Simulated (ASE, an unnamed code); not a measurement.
# GeNCa3/GeOCa3 superlattice along [110] (50 atoms): cheaper and dearer calculations compared, part 2 of 2

Aim: see how far forces, energy and pressure of GeNCa3/GeOCa3 superlattice along [110] (50 atoms) move when the settings change, and what each change costs. A setting counts as converged where the r.m.s. difference of forces stays under 1 % of the r.m.s. force.

unnamed code; Kohn-Sham DFT, PBE, PAW (set soft_2), plane waves.

The cell: 10 Ge, 4 N, 30 Ca and 6 O. The cell is under 6 Å thick along one periodic direction. The host structure and its lattice constant were typed by rule, without a check against the phase diagram.

So far. Step 7 (Accuracy high): Forces differ from the reference by 0.03 meV/Å r.m.s., 0.018 % of their size, well within a tolerance of 1 %. Step 8 (RPW86 exchange with PBE correlation+rVV10): Forces differ from the reference by 11 meV/Å r.m.s., 6.6 % of their size; the pressure by -0.021 GPa.

## Step 10: The reference in detail (continued)

Valence density in the ca plane at fractional y = 0.000, with atoms of Ge and N and Ca and O within 0.2 Å of it. It is the smooth field of the valence electrons, not physical close to the nuclei.

Values in e/Å³, 7 rows by 16 columns, each cell a mean:
```
 1  4  0  0  6  2  0  2  3  0  0  9  1  0  3  2
 0  0  0  0  0  0  0  0  0  0  0  0  0  0  0  0
 0  2  0  0  0  0  0  1  2  0  0  0  0  0  2  1
 1  3  0  0  0  0  0  2  4  0  0  0  0  0  4  2
 0  1  0  0  0  0  0  0  1  0  0  0  0  0  1  0
 0  1  0  0  1  0  0  0  1  0  0  1  0  0  1  0
 1  5  1  0 14  4  0  2  4  0  1 15  1  0  4  2
```
Columns run along c (16.0 Å, from fractional 0.26 to 0.74 of the cell), rows up along a (4.7 Å). Atoms in or near the plane, at fractional coordinates: N at (0.30, 0.50), Ca at (0.30, 0.00), Ge at (0.40, 0.00), O at (0.50, 0.50), Ca at (0.50, 0.00), Ge at (0.60, 0.00), O at (0.70, 0.51), Ca at (0.70, 0.00).

ELF in the ca plane at fractional y = 0.000, with atoms of Ge and N and Ca and O within 0.2 Å of it. It is the smooth field of the valence electrons, not physical close to the nuclei.

Ten even steps from '0' (0.02) to '9' (0.85), each cell a mean:
```
75200257514999960476300146712899981277410036
76433468511699720477532357721589840267543357
67655687510122100378755678620123200257765678
46777775211344321247777776311344431136777776
13566542115899862013566653114799973112466653
01233310027977983001234320015986895100233321
01233210027965983000123210016974895100123320
12455431016999972002345431014899984001355542
35777764213677641135777764212567642125677775
67766787410111100367776777510011100257876677
77544578510466410477644568620256510378644457
75311357513999940476421257721799961277520146
75100257515999971475300046613999982276400025
```
Columns run along c (16.0 Å, from fractional 0.36 to 0.84 of the cell), rows up along a (4.7 Å). Atoms in or near the plane, at fractional coordinates: Ge at (0.40, 0.00), O at (0.50, 0.50), Ca at (0.50, 0.00), Ge at (0.60, 0.00), O at (0.70, 0.51), Ca at (0.70, 0.00), Ge at (0.80, 0.01).

Within 0.4 eV of the Fermi level the largest share is Ge p (87 % of the projected weight).

## Step 11: Structure statistics

Bonds and neighbours are counted at the geometry of the runs.

Density 3.26 g/cm³, 21.23 Å³ an atom.

Pair distribution functions g(r), in bins of 0.2 Å:

```csv
r (Å),total,Ca-Ca,Ca-Ge,Ca-O,Ca-N,Ge-Ge,Ge-O
2.30,3.33,0.00,0.00,13.50,14.40,0.00,0.00
2.50,0.29,0.00,0.00,1.59,0.60,0.00,0.00
2.70,0.00,0.00,0.00,0.00,0.00,0.00,0.00
2.90,0.00,0.00,0.00,0.00,0.00,0.00,0.00
3.10,0.00,0.00,0.00,0.00,0.00,0.00,0.00
3.30,6.98,9.62,14.59,0.00,0.00,0.00,0.00
3.50,0.26,0.40,0.48,0.00,0.00,0.00,0.00
3.70,0.00,0.00,0.00,0.00,0.00,0.00,0.00
3.90,0.00,0.00,0.00,0.00,0.00,0.00,0.00
4.10,1.61,0.00,0.00,0.00,0.00,0.00,20.15
4.30,0.00,0.00,0.00,0.00,0.00,0.00,0.00
4.50,0.00,0.00,0.00,0.00,0.00,0.00,0.00
4.70,2.23,3.69,0.00,0.00,0.00,11.28,0.00
4.90,0.03,0.08,0.00,0.00,0.00,0.00,0.00
5.10,0.00,0.00,0.00,0.00,0.00,0.00,0.00
5.30,2.90,0.00,0.00,12.08,12.00,0.00,0.00
5.50,0.00,0.00,0.00,0.00,0.00,0.00,0.00
5.70,2.60,3.63,5.35,0.00,0.00,0.00,0.00
5.90,2.22,3.06,4.68,0.00,0.00,0.00,0.00
6.10,0.00,0.00,0.00,0.00,0.00,0.00,0.00
6.30,0.00,0.00,0.00,0.00,0.00,0.00,0.00
6.50,0.00,0.00,0.00,0.00,0.00,0.00,0.00
6.70,2.26,3.77,0.00,0.00,0.00,11.30,0.00
6.90,0.00,0.00,0.00,0.00,0.00,0.00,0.00
7.10,2.01,0.00,0.00,8.39,8.36,0.00,0.00
7.30,0.01,0.02,0.03,0.00,0.00,0.00,0.00
7.50,2.88,4.00,6.00,0.00,0.00,0.00,0.00
7.70,0.03,0.00,0.00,0.00,0.00,0.00,0.58
```

Bonds by pair of elements; cutoffs follow the first minimum of g(r), held within bounds set by covalent radii, and pairs that aren't listed don't count as bonded:

```csv
pair A-B,cutoff (Å),bonds,mean length (Å),spread (Å),shortest (Å),B about A,A about B
Ca-Ge,3.77,120,3.35,0.031,3.27,4,12
Ca-O,2.83,36,2.37,0.028,2.30,1.2,6
Ca-N,2.89,24,2.37,0.016,2.34,0.8,6
```

How many atoms have how many bonded neighbours:

```csv
element,mean,6,12
Ca,6,30,0
Ge,12,0,10
N,6,4,0
O,6,6,0
```

Bond angles (no mean is given where the spread exceeds 20°):

```csv
angle,count,mean (°),spread (°)
Ge-Ca-Ge,180,-,-
Ge-Ca-O,144,90,0.9
Ge-Ca-N,96,90,0.7
Ca-O-Ca,90,-,-
Ca-N-Ca,60,-,-
```

By these cutoffs all Ca atoms have 6, all Ge atoms have 12, all N atoms have 6 and all O atoms have 6 bonded neighbours.

Local excerpt of 8 atoms (numbers count through the whole input) about Ca49, which bears the longest force; x, y, z are measured from there.

```csv
atom,x,y,z,distance (Å),bonds,Fx,Fy,Fz (eV/Å)
Ca49,0.00,0.00,0.00,0.00,6,-0.068,0.401,0.651
O42,-0.01,-1.68,-1.65,2.36,6,-0.022,-0.050,-0.374
N47,-0.01,1.66,1.70,2.37,6,-0.052,-0.036,-0.318
Ge46,2.34,1.63,-1.64,3.29,12,0.032,0.086,-0.398
Ca45,0.01,-0.05,-3.29,3.29,6,-0.084,0.366,-0.163
Ca43,2.35,-1.65,-1.63,3.30,6,0.075,-0.126,0.089
Ge46,-2.38,1.63,-1.64,3.32,12,0.032,0.086,-0.398
Ca50,-0.01,3.32,0.01,3.32,6,-0.045,-0.379,0.486
```

The column of bonds counts only the pairs Ca-Ge within 3.77 Å, Ca-O within 2.83 Å, Ca-N within 2.89 Å; other neighbours, such as metal atoms beside each other in a compound, aren't counted, and periodic images can show an atom twice.

## Step 12: What came out

```json
{"free energy per atom": "-2048.8565 eV/atom", "density": "3.255 g/cm³", "pressure": "1.255 GPa", "r.m.s. force component": "0.1635 eV/Å", "wall time of the 7 DFT runs": "17 min"}
```

In words: Tightening the reference moves its forces by 0.024 % with a cutoff of 600 eV, 8.7 % with the k-mesh 4×3×2 and 0.018 % with the preset high at the same cutoff, so it isn't converged in k-sampling. Of the other numerical variants, cutoff 250 eV (6.6 %) lies over 1 %. Among the changes of functional, dispersion, potentials or spin set against this reference, rPW86 exchange with PBE correlation+rVV10 moves the forces most, by 11 meV/Å r.m.s. (6.6 %).

In the run with spin polarised: the cell holds a total moment of 1.05 μB. In the reference run: 12 levels are partly filled, by over 2 % (on the run's k-points): no clear gap opens at this level. Levels of broken or missing bonds inside a gap of the host would look the same. With the cutoffs above, all Ca atoms have 6, all Ge atoms have 12, all N atoms have 6 and all O atoms have 6 bonded neighbours.

What to keep in mind: In the spin-polarised runs the search for a state of lower energy was switched off. The geometry was built by rule, was displaced at random and isn't relaxed at this level: its force components are 0.16 eV/Å r.m.s.

Wall times in the study that this comes from, which may hold more runs than are used here (Ca15Ge5N2O3, 50 atoms), on shared hosts:

| program | run | level | k-mesh | cutoff | hardware | runs | wall time |
| --- | --- | --- | --- | --- | --- | --- | --- |
| ASE | building the cell | – | – | – | 1 thread of Intel Xeon at 2.80GHz (Skylake/Cascade Lake) | 1 | 1.3 s |
| unnamed code | SCF and DOS | PBE | 3×2×1 | 420 eV | 4 threads of Arm Neoverse V2 | 2 | 93 s to 1.9 min each |
| unnamed code | SCF and DOS (altered settings) | PBE | 3×2×1 | 250 eV | 4 threads of Arm Neoverse V2 | 1 | 52 s |
| unnamed code | SCF and DOS | PBE | 4×3×2 | 420 eV | 4 threads of Arm Neoverse V2 | 1 | 4.8 min |
| unnamed code | SCF and DOS | PBE, spin-polarised | 3×2×1 | 420 eV | 4 threads of Arm Neoverse V2 | 1 | 4.3 min |
| unnamed code | SCF and DOS | PBE | 3×2×1 | 600 eV | 4 threads of Arm Neoverse V2 | 1 | 2.2 min |
| unnamed code | SCF and DOS | – | 3×2×1 | 420 eV | 4 threads of Arm Neoverse V2 | 1 | 1.8 min |

[Logs are printed without paths, hosts, clocks, repeated set-up lines and the standing remarks that a program may print on its own settings, such as how far it seeks lower states.]

[Hosts, paths, dates, database ids (printed as entryN), source tags and the programs' standing remarks are cut or masked in the printed files.]
